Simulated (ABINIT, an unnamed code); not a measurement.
# A GW chain in ABINIT: LiH2N (P-42_1m), part 2 of 3

Wanted: ground state, empty states, screening and self-energy for LiH2N (P-42_1m).

ABINIT 10.8.3; LDA and many-body steps on it, plane waves. Known limits of the many-body steps: not at the basis limit; coarse k mesh.

So far. Step 2 (Ground state): The gap is direct, at Γ.

### 3. Bands along the symmetry lines

Level of this step: DFT, LDA, plane waves, norm-conserving pseudopotentials (ABINIT).

The cheap functional maps the bands first; the places of the edges decide which points the dearer methods must see.

The input, run.abi:

```
acell 3*1.0 Angstrom
rprim 
  3.549629640000 0.000000000000 0.000000000000
  0.000000000000 3.549629640000 0.000000000000
  0.000000000000 0.000000000000 4.747717750000
ntypat 3
znucl 3 1 7
natom 8
typat 1 1 2 2 2 2 3 3
xred 
  0.500000000000 0.500000000000 0.000000000000
  0.000000000000 0.000000000000 0.000000000000
  0.155680380000 0.655680380000 0.640877360000
  0.344319620000 0.155680380000 0.359122640000
  0.844319620000 0.344319620000 0.640877360000
  0.655680380000 0.844319620000 0.359122640000
  0.000000000000 0.500000000000 0.780522380000
  0.500000000000 0.000000000000 0.219477620000
pp_dirpath "pseudos"
pseudos "Li.upf, H.upf, N.upf"
ecut 36
iscf -2
irdden 1
kptopt 0
nkpt 39
kpt 
  0.00000000 0.00000000 0.00000000
  0.00000000 0.12500000 0.00000000
  0.00000000 0.25000000 0.00000000
  0.00000000 0.37500000 0.00000000
  0.00000000 0.50000000 0.00000000
  0.12500000 0.50000000 0.00000000
  0.25000000 0.50000000 0.00000000
  0.37500000 0.50000000 0.00000000
  0.50000000 0.50000000 0.00000000
  0.37500000 0.37500000 0.00000000
  0.25000000 0.25000000 0.00000000
  0.12500000 0.12500000 0.00000000
  0.00000000 0.00000000 0.00000000
  0.00000000 0.00000000 0.12500000
  0.00000000 0.00000000 0.25000000
  0.00000000 0.00000000 0.37500000
  0.00000000 0.00000000 0.50000000
  0.00000000 0.12500000 0.50000000
  0.00000000 0.25000000 0.50000000
  0.00000000 0.37500000 0.50000000
  0.00000000 0.50000000 0.50000000
  0.12500000 0.50000000 0.50000000
  0.25000000 0.50000000 0.50000000
  0.37500000 0.50000000 0.50000000
  0.50000000 0.50000000 0.50000000
  0.37500000 0.37500000 0.50000000
  0.25000000 0.25000000 0.50000000
  0.12500000 0.12500000 0.50000000
  0.00000000 0.00000000 0.50000000
  0.00000000 0.50000000 0.00000000
  0.00000000 0.50000000 0.12500000
  0.00000000 0.50000000 0.25000000
  0.00000000 0.50000000 0.37500000
  0.00000000 0.50000000 0.50000000
  0.50000000 0.50000000 0.00000000
  0.50000000 0.50000000 0.12500000
  0.50000000 0.50000000 0.25000000
  0.50000000 0.50000000 0.37500000
  0.50000000 0.50000000 0.50000000
istwfk *1
nband 17
nbdbuf 2
tolwfr 1e-08
nstep 40
prtwf 0
prtvol 0
indata_prefix "in"
outdata_prefix "out"
tmpdata_prefix "tmp"
```

On the command line:

```sh
$ OMP_NUM_THREADS=1 mpirun -n 4 abinit run.abi > log
```

Numbers of over 12 decimals in the logs are rounded to 6 here.

What it wrote:

```text
.Version 10.8.3 of ABINIT. v10.8.2 released Aug 2026.

 Symmetries : space group P-4 2_1 m (#113); Bravais tP (primitive tetrag.)
[... echo of the input left out ...]
== DATASET  1 ==================================================================
-   mpi_nproc: 4, omp_nthreads: 1 (-1 if OMP is not activated)

--- !DatasetInfo
iteration_state: {dtset: 1, }
dimensions: {natom: 8, nkpt: 39, mband: 17, nsppol: 1, nspinor: 1, nspden: 1, mpw: 4204, }
cutoff_energies: {ecut:  36.0, pawecutdg:  -1.0, }
electrons: {nelect:   2.00000000E+01, charge:   0.00000000E+00, occopt:   1.00000000E+00, tsmear:   1.00000000E-02, }

 Real(R)+Recip(G) space primitive vectors, cartesian coordinates (Bohr,Bohr^-1):
 R(1)=  6.7078279  0.0000000  0.0000000  G(1)=  0.1490796  0.0000000  0.0000000
 R(2)=  0.0000000  6.7078279  0.0000000  G(2)=  0.0000000  0.1490796  0.0000000
 R(3)=  0.0000000  0.0000000  8.9718863  G(3)=  0.0000000  0.0000000  0.1114593
 Unit cell volume ucvol=  4.0368962E+02 bohr^3
 Angles (23,13,12)=  9.00000000E+01  9.00000000E+01  9.00000000E+01 degrees

 getcut: wavevector=  0.0000  0.0000  0.0000  ngfft=  40  40  50
         ecut(hartree)=     36.000   => boxcut(ratio)=   2.06334

--- Pseudopotential description ------------------------------------------------
- Li Generated using ONCVPSP code by D. R. Hamann
-  3.00000   3.00000  180309                  znucl, zion, pspdat
12 -1012 1 -1 1944                            pspcod,pspxc,lmax,lloc,mmax
     nproj     2     2
  pspatm : epsatm=    2.61415252
         --- l  ekb(1:nproj) -->
             0   -4.854561   -1.448487
             1   -2.179236   -0.444438
 pspatm: atomic psp has been read  and splines computed

- H Generated using ONCVPSP code by D. R. Hamann
-  1.00000   1.00000  180309                  znucl, zion, pspdat
12 -1012 1 -1 1180                            pspcod,pspxc,lmax,lloc,mmax
     nproj     2     1
  pspatm : epsatm=    0.35439867
         --- l  ekb(1:nproj) -->
             0   -1.665338   -0.519510
             1   -0.275071
 pspatm: atomic psp has been read  and splines computed

- N Generated using ONCVPSP code by D. R. Hamann
-  7.00000   5.00000  180309                  znucl, zion, pspdat
12 -1012 1 -1 1058                            pspcod,pspxc,lmax,lloc,mmax
     nproj     2     2
  pspatm : epsatm=    5.30777321
         --- l  ekb(1:nproj) -->
[...]
pspatm: atomic psp has been read  and splines computed

--------------------------------------------------------------------------------

================================================================================
 prteigrs : about to open file out_EIG
 Non-SCF case, kpt    1 (  0.00000  0.00000  0.00000), residuals and eigenvalues=
  5.04E-09  2.15E-09  6.63E-09  9.03E-09  3.79E-09  7.90E-09  1.76E-09  5.52E-09
  3.72E-09  5.86E-09  9.43E-09  5.14E-09  9.97E-09  4.56E-09  1.75E-09  8.42E-08
  7.49E-06
[...]
-1.5582E+00 -1.5582E+00 -5.3292E-01 -5.3292E-01 -2.2735E-01 -2.2735E-01
 -1.2194E-01 -1.2194E-01 -4.7863E-02 -4.7863E-02  2.3823E-01  2.3823E-01
  2.9172E-01  2.9172E-01  3.8222E-01  3.8222E-01  4.4989E-01

--- !ResultsGS
iteration_state: {dtset: 1, }
comment   : Summary of ground state results
lattice_vectors:
- [  6.7078279,   0.0000000,   0.0000000, ]
- [  0.0000000,   6.7078279,   0.0000000, ]
- [  0.0000000,   0.0000000,   8.9718863, ]
lattice_lengths: [   6.70783,    6.70783,    8.97189, ]
lattice_angles: [ 90.000,  90.000,  90.000, ] # degrees, (23, 13, 12)
lattice_volume:   4.0368962E+02
convergence: {deltae:  0.000E+00, res2:  0.000E+00, residm:  9.967E-09, diffor:  0.000E+00, }
etotal    :  -3.74147836E+01
entropy   :   0.00000000E+00
fermie    :  -7.34908751E-03
cartesian_stress_tensor: null
pressure_GPa: null
xred      :
- [  5.0000E-01,   5.0000E-01,   0.0000E+00, Li]
- [  0.0000E+00,   0.0000E+00,   0.0000E+00, Li]
- [  1.5568E-01,   6.5568E-01,   6.4088E-01,  H]
- [  3.4432E-01,   1.5568E-01,   3.5912E-01,  H]
- [  8.4432E-01,   3.4432E-01,   6.4088E-01,  H]
- [  6.5568E-01,   8.4432E-01,   3.5912E-01,  H]
- [  0.0000E+00,   5.0000E-01,   7.8052E-01,  N]
- [  5.0000E-01,   0.0000E+00,   2.1948E-01,  N]
cartesian_forces: null
force_length_stats: {min: null, max: null, mean: null, }

 Integrated electronic density in atomic spheres:
 ------------------------------------------------
 Atom  Sphere_radius  Integrated_density
[...]
================================================================================

 ----iterations are completed or convergence reached----

 Mean square residual over all n,k,spin=   46.805E-10; max=  99.671E-10
 reduced coordinates (array xred) for    8 atoms
[...]
0.000000000000      0.500000000000      0.780522380000
       0.500000000000      0.000000000000      0.219477620000

 cartesian coordinates (angstrom) at end:
    1      1.774815     1.774815     0.000000
    2      0.000000     0.000000     0.000000
    3      0.552608     2.327423     3.042705
[...]
7      0.000000     1.774815     3.705700
    8      1.774815     0.000000     1.042018
 length scales=  1.889726125908  1.889726125908  1.889726125908 bohr
              =  1.000000000000  1.000000000000  1.000000000000 angstroms
 prteigrs : about to open file out_EIG
 Eigenvalues (hartree) for nkpt=  39  k points:
 kpt#   1, nband= 17, wtk=  1.00000, kpt=  0.0000  0.0000  0.0000 (reduced coord)
[...]
kpt#   2, nband= 17, wtk=  1.00000, kpt=  0.0000  0.1250  0.0000 (reduced coord)
[...]
kpt#   3, nband= 17, wtk=  1.00000, kpt=  0.0000  0.2500  0.0000 (reduced coord)
[...]
kpt#  38, nband= 17, wtk=  1.00000, kpt=  0.5000  0.5000  0.3750 (reduced coord)
[...]
0.45098
 kpt#  39, nband= 17, wtk=  1.00000, kpt=  0.5000  0.5000  0.5000 (reduced coord)
  -1.55816   -1.55816   -0.53292   -0.53292   -0.22735   -0.22735   -0.12194   -0.12194
  -0.04786   -0.04786    0.23823    0.23823    0.29172    0.29172    0.38222    0.38222
   0.44989

== END DATASET(S) ==============================================================
================================================================================

 -outvars: echo values of variables after computation  --------
            nband          17
             nkpt          39
          spgroup         113
 [... the other variables as echoed above ...]

 Calculation completed.
```

Numbers from this step:

```yaml
gap: 3.308 eV
k_of_the_valence_top: 0, 0, 0
k_of_the_conduction_bottom: 0, 0, 0
least_direct_gap: 3.308 eV
```

The gap is 3.308 eV, as in the run before at this level.

Electronic bands along the path, in eV, zero at the top of the highest filled band:

```tsv
point	band 7	band 8	band 9	band 10	band 11	band 12	band 13	band 14
Γ	-3.61	-1.45	0.00	0.00	3.31	5.12	9.35	9.35
halfway	-3.39	-1.91	-0.53	-0.29	4.46	6.29	8.22	9.79
X	-2.75	-2.75	-0.68	-0.68	6.48	6.48	8.52	8.52
halfway	-2.79	-2.79	-0.87	-0.87	5.75	5.75	8.15	8.15
M	-2.82	-2.82	-0.96	-0.96	4.94	4.94	7.72	7.72
halfway	-3.23	-2.23	-0.86	-0.50	4.88	6.73	7.99	9.25
Γ	-3.61	-1.45	0.00	0.00	3.31	5.12	9.35	9.35
halfway	-3.42	-1.95	-0.08	-0.08	3.83	5.78	9.09	9.56
Z	-2.97	-2.66	-0.16	-0.16	4.28	6.88	8.77	9.78
halfway	-2.92	-2.72	-0.32	-0.15	4.91	7.53	8.15	9.02
R	-2.80	-2.80	-0.27	-0.27	6.24	6.24	9.18	9.18
halfway	-3.00	-3.00	-0.70	-0.70	6.97	6.97	7.54	7.54
A	-3.12	-3.12	-1.10	-1.10	6.68	6.68	8.14	8.14
halfway	-3.23	-2.65	-0.68	-0.30	5.60	7.67	8.20	8.31
Z	-2.97	-2.66	-0.16	-0.16	4.28	6.88	8.77	9.78
jump to X	-2.75	-2.75	-0.68	-0.68	6.48	6.48	8.52	8.52
halfway	-2.78	-2.78	-0.47	-0.47	6.37	6.37	8.77	8.77
R	-2.80	-2.80	-0.27	-0.27	6.24	6.24	9.18	9.18
jump to M	-2.82	-2.82	-0.96	-0.96	4.94	4.94	7.72	7.72
halfway	-2.97	-2.97	-1.03	-1.03	5.68	5.68	7.93	7.93
A	-3.12	-3.12	-1.10	-1.10	6.68	6.68	8.14	8.14
```

### 4. Empty states on the mesh, 4×4×2 mesh, 115 bands

The sums over transitions need many empty states on a uniform mesh; this step solves for them.

The input, run.abi:

```
acell 3*1.0 Angstrom
rprim 
  3.549629640000 0.000000000000 0.000000000000
  0.000000000000 3.549629640000 0.000000000000
  0.000000000000 0.000000000000 4.747717750000
ntypat 3
znucl 3 1 7
natom 8
typat 1 1 2 2 2 2 3 3
xred 
  0.500000000000 0.500000000000 0.000000000000
  0.000000000000 0.000000000000 0.000000000000
  0.155680380000 0.655680380000 0.640877360000
  0.344319620000 0.155680380000 0.359122640000
  0.844319620000 0.344319620000 0.640877360000
  0.655680380000 0.844319620000 0.359122640000
  0.000000000000 0.500000000000 0.780522380000
  0.500000000000 0.000000000000 0.219477620000
pp_dirpath "pseudos"
pseudos "Li.upf, H.upf, N.upf"
ecut 36
ngkpt 4 4 2
nshiftk 1
shiftk 0 0 0
kptopt 1
chksymbreak 0
irdden 1
istwfk *1
nband 115
prtvol 0
optdriver 6
gwr_task "HDIAGO"
paral_kgb 0
occopt 1
indata_prefix "in"
outdata_prefix "out"
tmpdata_prefix "tmp"
```

What it wrote:

```text
[banner, memory and clock lines left out]
.Version 10.8.3 of ABINIT. v10.8.2 released Aug 2026.

 Symmetries : space group P-4 2_1 m (#113); Bravais tP (primitive tetrag.)
[... echo of the input left out ...]
== DATASET  1 ==================================================================
-   mpi_nproc: 4, omp_nthreads: 1 (-1 if OMP is not activated)

--- !DatasetInfo
iteration_state: {dtset: 1, }
dimensions: {natom: 8, nkpt: 12, mband: 115, nsppol: 1, nspinor: 1, nspden: 1, mpw: 4184, }
cutoff_energies: {ecut:  36.0, pawecutdg:  -1.0, }
electrons: {nelect:   2.00000000E+01, charge:   0.00000000E+00, occopt:   1.00000000E+00, tsmear:   1.00000000E-02, }

.Using double precision arithmetic; gwpc =  8

- Reading GS density from: in_DEN

--- Pseudopotential description ------------------------------------------------
- Li Generated using ONCVPSP code by D. R. Hamann
-  3.00000   3.00000  180309                  znucl, zion, pspdat
12 -1012 1 -1 1944                            pspcod,pspxc,lmax,lloc,mmax
     nproj     2     2
  pspatm : epsatm=    2.61415252
         --- l  ekb(1:nproj) -->
             0   -4.854561   -1.448487
             1   -2.179236   -0.444438
 pspatm: atomic psp has been read  and splines computed

- H Generated using ONCVPSP code by D. R. Hamann
-  1.00000   1.00000  180309                  znucl, zion, pspdat
12 -1012 1 -1 1180                            pspcod,pspxc,lmax,lloc,mmax
     nproj     2     1
  pspatm : epsatm=    0.35439867
         --- l  ekb(1:nproj) -->
             0   -1.665338   -0.519510
             1   -0.275071
 pspatm: atomic psp has been read  and splines computed

- N Generated using ONCVPSP code by D. R. Hamann
-  7.00000   5.00000  180309                  znucl, zion, pspdat
12 -1012 1 -1 1058                            pspcod,pspxc,lmax,lloc,mmax
     nproj     2     2
  pspatm : epsatm=    5.30777321
         --- l  ekb(1:nproj) -->
             0    7.408032    0.617798
             1   -4.361519   -1.032581
 pspatm: atomic psp has been read  and splines computed

   3.45228922E+02                                ecore*ucvol(ha*bohr**3)

 Total charge density [el/Bohr^3]
)     Maximum=    2.7463E+00  at reduced coord.    0.5000    0.5000    0.0000
)     Minimum=    2.1738E-03  at reduced coord.    0.0000    0.5000    0.2800
   Integrated=    2.0000E+01

 === KS gaps after direct diagonalization ===
 Direct band gap semiconductor
 Fundamental gap:     3.308 (eV)
   VBM:    -0.200 (eV) at k: [ 0.0000E+00,  0.0000E+00,  0.0000E+00]
   CBM:     3.108 (eV) at k: [ 0.0000E+00,  0.0000E+00,  0.0000E+00]
 Direct gap:         3.308 (eV) at k: [ 0.0000E+00,  0.0000E+00,  0.0000E+00]

== END DATASET(S) ==============================================================

 -outvars: echo values of variables after computation  --------
           etotal      0.0000000000E+00
            nband         115
             nkpt          12
          spgroup         113
 [... the other variables as echoed above ...]

 Calculation completed.
```

This step gave:

| Item | Value |
| --- | --- |
| gap | 3.308 eV |
| k of the valence top | 0, 0, 0 |
| k of the conduction bottom | 0, 0, 0 |
| least direct gap | 3.308 eV |
| k points computed | 12 |
| lowest point of the top converged band, above the valence top | 72.5605 eV |

On this mesh the gap is 3.308 eV.

### 5. Screening, 4×4×2 mesh, 107 bands, screening to 176.9 eV

The RPA dielectric matrix is built and inverted for each q.

This step: RPA screening on LDA, plane waves, norm-conserving pseudopotentials.

Edit run.abi of step 4 so:

```diff
@@ -26,10 +26,11 @@
 chksymbreak 0
-irdden 1
 istwfk *1
-nband 115
-prtvol 0
-optdriver 6
-gwr_task "HDIAGO"
-paral_kgb 0
 occopt 1
+irdwfk 1
+optdriver 3
+nband 107
+ecuteps 6.5
+inclvkb 2
+awtr 1
+symchi 1
 indata_prefix "in"
```

What it wrote:

```text
.Version 10.8.3 of ABINIT. v10.8.2 released Aug 2026.

 Symmetries : space group P-4 2_1 m (#113); Bravais tP (primitive tetrag.)
[... echo of the input left out ...]
== DATASET  1 ==================================================================
-   mpi_nproc: 4, omp_nthreads: 1 (-1 if OMP is not activated)

--- !DatasetInfo
iteration_state: {dtset: 1, }
dimensions: {natom: 8, nkpt: 12, mband: 107, nsppol: 1, nspinor: 1, nspden: 1, mpw: 4184, }
cutoff_energies: {ecut:  36.0, pawecutdg:  -1.0, }
electrons: {nelect:   2.00000000E+01, charge:   0.00000000E+00, occopt:   1.00000000E+00, tsmear:   1.00000000E-02, }

 SCREENING: Calculation of the susceptibility and dielectric matrices

 Based on a program developped by R.W. Godby, V. Olevano, G. Onida, and L. Reining.
 Incorporated in ABINIT by V. Olevano, G.-M. Rignanese, and M. Torrent.
.Using double precision arithmetic ; gwpc =  8

[... cell and pseudopotentials left out ...]
--------------------------------------------------------------------------------

 ==== K-mesh for the wavefunctions ====
 Number of points in the irreducible wedge :    12
[... list of points left out ...]
 Together with  8 symmetry operations and time-reversal symmetry
 yields    32 points in the full Brillouin Zone.

 ==== Q-mesh for the screening function ====
 Number of points in the irreducible wedge :    12
[... list of points left out ...]
 Together with  8 symmetry operations and time-reversal symmetry
 yields    32 points in the full Brillouin Zone.

 setmesh: FFT mesh size selected  =    30x   30x   40
          total number of points  =        36000

 vcoul_init : cutoff-mode = AUXILIARY_FUNCTION
 q-points for optical limit:   1
     1)      0.000010    0.000020    0.000030

- screening: taking advantage of time-reversal symmetry
- Maximum band index for partially occupied states nbvw = 10
- Remaining bands to be divided among processors   nbcw = 97
- Number of bands treated by each node ~24

 Number of electrons calculated from density =   20.0000; Expected =   20.0000
 average of density, n =  0.049543
 r_s =    1.6891
 omega_plasma =   21.4707 [eV]

 calculating chi0 at frequencies [eV] :
  1    0.000000E+00    0.000000E+00
  2    0.000000E+00    2.147073E+01

--------------------------------------------------------------------------------
  q-point number  1        q = ( 0.000000, 0.000000, 0.000000) [r.l.u.]
--------------------------------------------------------------------------------
[... chi0 elements left out ...]
 For q-point:  0.000010 0.000020 0.000030
  dielectric constant =   2.7836
  dielectric constant without local fields =   3.1219

  Average fulfillment of the sum rule on Im[epsilon] for q-point    1 :     72.73  [%]
[... wings left out ...]
  q-point number  2        q = ( 0.250000, 0.000000, 0.000000) [r.l.u.]
--------------------------------------------------------------------------------
[... chi0 elements left out ...]
  Average fulfillment of the sum rule on Im[epsilon] for q-point    2 :     82.00  [%]

 [... 10 further q-points ...]
```

This step gave:

- ε∞ with local fields, on this mesh, along the program's q direction: 2.784
- the same without local fields: 3.122
- plasma frequency: 21.47 eV
- plane waves in the screening matrix: 311

Local fields lower ε∞ by 11 %. On a Γ-centred mesh this coarse the value itself is usually too large, while a short band sum pulls it down.

[end of part 2 of 3]

[Paths, hosts, dates, memory and timing lines, banners, echoed tables and standing remarks are left out of the program output.]

[Logs are printed without paths, hosts, clocks, repeated set-up lines and the standing remarks that a program may print on its own settings, such as how far it seeks lower states.]

[Runs of the session that timed out or met a known fault of the program may be left out.]

[Hosts, paths, dates, database ids (printed as entryN), source tags and the programs' standing remarks are cut or masked in the printed files.]

[G0W0 gaps are taken among the corrected bands and points alone; a level outside them can change the order at an edge.]

[Where the unnamed code stands beside ABINIT at settings called matched, ABINIT's density can come from a denser mesh and the files from another edition; pairs whose starting gaps differed by over 0.03 eV were left out, so agreement reads better than it is.]
